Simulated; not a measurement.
# TiH2 doped with V (162 atoms): cheaper and dearer calculations compared, part 2 of 2

Aim: see how far forces, energy and pressure of TiH2 doped with V (162 atoms) move when the settings change, and what each change costs. A setting counts as converged where the r.m.s. difference of forces stays under 1 % of the r.m.s. force.

Kohn-Sham DFT, PBE, PAW (set soft_2), plane waves.

The cell: 51 Ti, 108 H and 3 V. 

So far. Step 5 (RPW86 exchange with PBE correlation+rVV10): Forces differ from the reference by 6.7 meV/Å r.m.s., 3.5 % of their size; the pressure by +2.3 GPa. Step 6 (Cutoff 250 eV): Forces differ from the reference by 44 meV/Å r.m.s., 23 % of their size, far over a tolerance of 1 %; the energy by +404 meV/atom and the pressure by -2.7 GPa. The setting is coarser than the default on purpose.

## 8. What the reference run shows (continued)

Valence density in the ac plane at fractional y = 0.495, with atoms of Ti and H and V within 0.2 Å of it. It is the smooth field of the valence electrons, not physical close to the nuclei.

Values in units of 1e0 e/Å³, 13 rows by 16 columns, each cell a mean:
```
0.6 0.2 0.1 0.1 0.3 0.7 0.3 0.1 0.1 0.2 0.6 0.5 0.2 0.1 0.2 0.4
0.6 0.7 4.8 3.1 0.4 0.6 0.4 2.6 3.9 0.8 0.6 0.5 1.3 4.3 1.7 0.5
0.4 0.9 6.5 4.2 0.4 0.5 0.4 3.5 5.2 1.0 0.4 0.4 1.8 5.7 2.4 0.4
0.8 0.2 0.2 0.2 0.3 0.8 0.3 0.2 0.2 0.2 0.8 0.5 0.2 0.2 0.2 0.5
0.3 0.2 0.1 0.1 0.2 0.3 0.2 0.1 0.1 0.2 0.3 0.3 0.1 0.1 0.1 0.3
0.9 0.4 1.5 0.9 0.4 1.0 0.4 0.9 1.2 0.4 0.9 0.6 0.6 1.5 0.6 0.6
0.3 1.3 9.6 5.7 0.4 0.3 0.5 5.3 7.1 1.1 0.3 0.3 3.0 8.0 2.8 0.3
0.9 0.3 0.5 0.4 0.4 1.0 0.4 0.4 0.6 0.3 0.9 0.6 0.3 0.6 0.3 0.6
0.2 0.1 0.1 0.1 0.2 0.3 0.2 0.1 0.1 0.1 0.2 0.2 0.1 0.1 0.1 0.2
0.8 0.3 0.3 0.3 0.4 1.0 0.4 0.3 0.3 0.3 0.8 0.6 0.3 0.3 0.2 0.6
0.3 1.0 6.6 5.1 0.5 0.3 0.5 4.9 6.4 1.0 0.3 0.3 2.9 7.4 2.5 0.3
0.7 0.4 2.1 1.6 0.4 0.8 0.4 1.6 2.2 0.5 0.8 0.5 0.9 2.4 0.8 0.6
0.4 0.2 0.1 0.1 0.2 0.5 0.2 0.1 0.1 0.2 0.4 0.3 0.1 0.1 0.1 0.3
```
Columns run along a (9.6 Å), rows up along c (12.8 Å). Atoms in or near the plane, at fractional coordinates: Ti at (0.17, 0.17), H at (0.00, 0.08), H at (0.00, 0.25), V at (0.16, 0.50), H at (0.00, 0.42), H at (0.00, 0.59), V at (0.17, 0.83), H at (0.00, 0.75), H at (0.00, 0.92), Ti at (0.50, 0.17), H at (0.34, 0.08), H at (0.33, 0.25), Ti at (0.50, 0.50), H at (0.33, 0.41) and more.

Mean Löwdin charges: H -0.22, Ti +0.52, V +0.58 e (they miss 0.61 % of the electrons, so they add up to more than the cell's charge). Within 0.4 eV of the Fermi level the largest share is Ti d (90 % of the projected weight).

## 9. Local order

These statistics describe the geometry on which the runs were made.

Density 3.82 g/cm³, 7.250 Å³ an atom.

Pair distribution functions g(r), in bins of 0.2 Å:

```csv
r (Å),total,H-H,H-Ti,H-V,Ti-Ti,Ti-V,V-V
1.80,0.96,0.00,2.15,2.46,0.00,0.00,0.00
2.00,3.31,0.20,7.26,6.95,0.00,0.00,0.00
2.20,2.19,4.93,0.00,0.00,0.00,0.00,0.00
2.40,0.07,0.16,0.00,0.00,0.00,0.00,0.00
2.60,0.00,0.00,0.00,0.00,0.00,0.00,0.00
2.80,0.00,0.00,0.00,0.00,0.00,0.00,0.00
3.00,0.96,1.39,0.00,0.00,3.12,2.92,0.00
3.20,2.56,3.90,0.00,0.00,7.42,8.26,0.00
3.40,0.00,0.00,0.00,0.00,0.00,0.00,0.00
3.60,1.57,0.00,3.56,3.35,0.00,0.00,0.00
3.80,2.88,2.32,4.13,4.34,0.00,0.00,0.00
4.00,0.01,0.03,0.00,0.00,0.00,0.00,0.00
4.20,0.29,0.44,0.00,0.00,0.89,0.51,5.70
4.40,0.17,0.25,0.00,0.00,0.53,0.62,0.00
4.60,0.42,0.64,0.00,0.00,1.26,1.04,5.05
4.80,2.25,1.48,3.59,3.68,0.00,0.00,0.00
5.00,1.58,2.71,0.85,0.77,0.00,0.00,0.00
5.20,0.13,0.21,0.00,0.00,0.34,0.22,0.00
5.40,1.87,2.79,0.02,0.00,5.54,6.14,0.00
5.60,0.88,0.56,1.12,1.11,1.16,1.10,0.00
5.80,1.32,0.00,2.96,2.94,0.00,0.00,0.00
6.00,0.04,0.00,0.08,0.12,0.00,0.00,0.00
6.20,0.60,0.90,0.00,0.00,1.80,1.74,2.68
6.40,1.13,0.64,1.69,1.68,0.85,0.90,0.00
6.60,2.06,1.68,2.96,3.00,0.02,0.00,0.00
6.80,1.05,1.79,0.19,0.16,1.48,1.59,0.00
7.00,0.28,0.41,0.01,0.00,0.81,0.80,0.00
7.20,1.37,1.63,0.97,0.92,1.93,1.86,4.07
```

Bonds by pair of elements; cutoffs follow the first minimum of g(r), held within bounds set by covalent radii, and pairs that aren't listed don't count as bonded:

```csv
pair A-B,cutoff (Å),bonds,mean length (Å),spread (Å),shortest (Å),B about A,A about B
H-Ti,2.38,408,1.92,0.028,1.82,3.78,8
H-V,2.38,24,1.92,0.026,1.86,0.222,8
```

How many atoms have how many bonded neighbours:

```csv
element,mean,4,8
H,4,108,0
Ti,8,0,51
V,8,0,3
```

First main peaks of g(r), for some of the pairs, lie near 2.21 Å (H-H), 1.92 Å (H-Ti), 1.92 Å (H-V), 3.13 Å (Ti-Ti) and 3.13 Å (Ti-V). With the cutoffs above, all H atoms have 4, all Ti atoms have 8 and all V atoms have 8 bonded neighbours.

The surroundings of V98, one of the 3 V atoms, nearest first, numbered as they follow in the input and with coordinates relative to it.

```csv
atom,x,y,z,distance (Å),bonds,Löwdin charge (e),Fx,Fy,Fz (eV/Å)
V98,0.00,0.00,0.00,0.00,8,0.58,0.038,0.201,-0.104
H101,-1.59,0.02,1.03,1.89,4,-0.22,0.205,-0.015,0.041
H102,0.00,-1.57,1.06,1.89,4,-0.22,-0.022,0.126,-0.200
H100,-0.01,-1.59,-1.06,1.91,4,-0.22,0.122,0.357,0.006
H64,0.01,1.57,-1.09,1.91,4,-0.22,0.063,-0.089,0.257
H155,1.59,0.01,1.07,1.92,4,-0.22,-0.106,-0.011,-0.244
H99,-1.57,0.03,-1.11,1.92,4,-0.22,0.091,-0.060,0.324
H66,0.04,1.62,1.06,1.94,4,-0.22,-0.136,-0.323,-0.055
H153,1.64,-0.01,-1.08,1.97,4,-0.22,-0.352,0.208,0.198
Ti103,-1.59,-1.58,2.13,3.09,8,0.52,-0.126,-0.160,-0.221
Ti157,1.59,-1.62,2.09,3.09,8,0.52,0.021,0.616,0.153
Ti151,1.63,-1.56,-2.12,3.09,8,0.52,-0.272,-0.319,-0.224
Ti97,-1.58,-1.58,-2.16,3.11,8,0.51,-0.121,-0.025,0.550
```

The column of bonds counts only the pairs H-Ti within 2.38 Å, H-V within 2.38 Å; other neighbours, such as metal atoms beside each other in a compound, aren't counted, and periodic images can show an atom twice.

## 10. What came out

```json
{
  "free energy per atom": "-851.9200 eV/atom",
  "density": "3.821 g/cm³",
  "pressure": "-2.061 GPa",
  "r.m.s. force component": "0.1922 eV/Å",
  "wall time of the 5 DFT runs": "6.8 min"
}
```

**Reading.** No finished run tests a higher cutoff or a denser k-mesh on its own, so convergence there is open, and in a cell without a clear gap sampling can be the largest error. Of the numerical variants, Γ point alone (15 %) and cutoff 250 eV (23 %) lie over 1 %. Among the changes of functional, dispersion, potentials or spin set against this reference, functional BLYP moves the forces most, by 17 meV/Å r.m.s. (8.7 %).

26 levels are partly filled, by over 2 % (on the run's k-points): at this level the cell shows no clear gap. With the cutoffs above, all H atoms have 4, all Ti atoms have 8 and all V atoms have 8 bonded neighbours.

**Limits.** The geometry was built by rule, was displaced at random and isn't relaxed at this level: its force components are 0.19 eV/Å r.m.s. The pressure of -2.1 GPa belongs to a cell and atoms that aren't relaxed at this level.

Measured cost of this study's runs, whether or not they are used above (Ti17VH36, 162 atoms), all on 4 threads of Intel Xeon Platinum 8259CL at 2.50GHz (Skylake/Cascade Lake), shared host:

| run | level | k-mesh | cutoff | wall time |
| --- | --- | --- | --- | --- |
| SCF and DOS | PBE | 2×2×1 | 420 eV | 1.9 min |
| SCF and DOS | BLYP | 2×2×1 | 420 eV | 1.8 min |
| SCF and DOS (altered settings) | PBE | 1×1×1 | 420 eV | 20 s |
| SCF and DOS | – | 2×2×1 | 420 eV | 1.9 min |
| SCF and DOS (altered settings) | PBE | 2×2×1 | 250 eV | 57 s |

[Logs are printed without paths, hosts, clocks, repeated set-up lines and the standing remarks that a program may print on its own settings, such as how far it seeks lower states.]

[Hosts, paths, dates, database ids (printed as entryN), source tags and the programs' standing remarks are cut or masked in the printed files.]
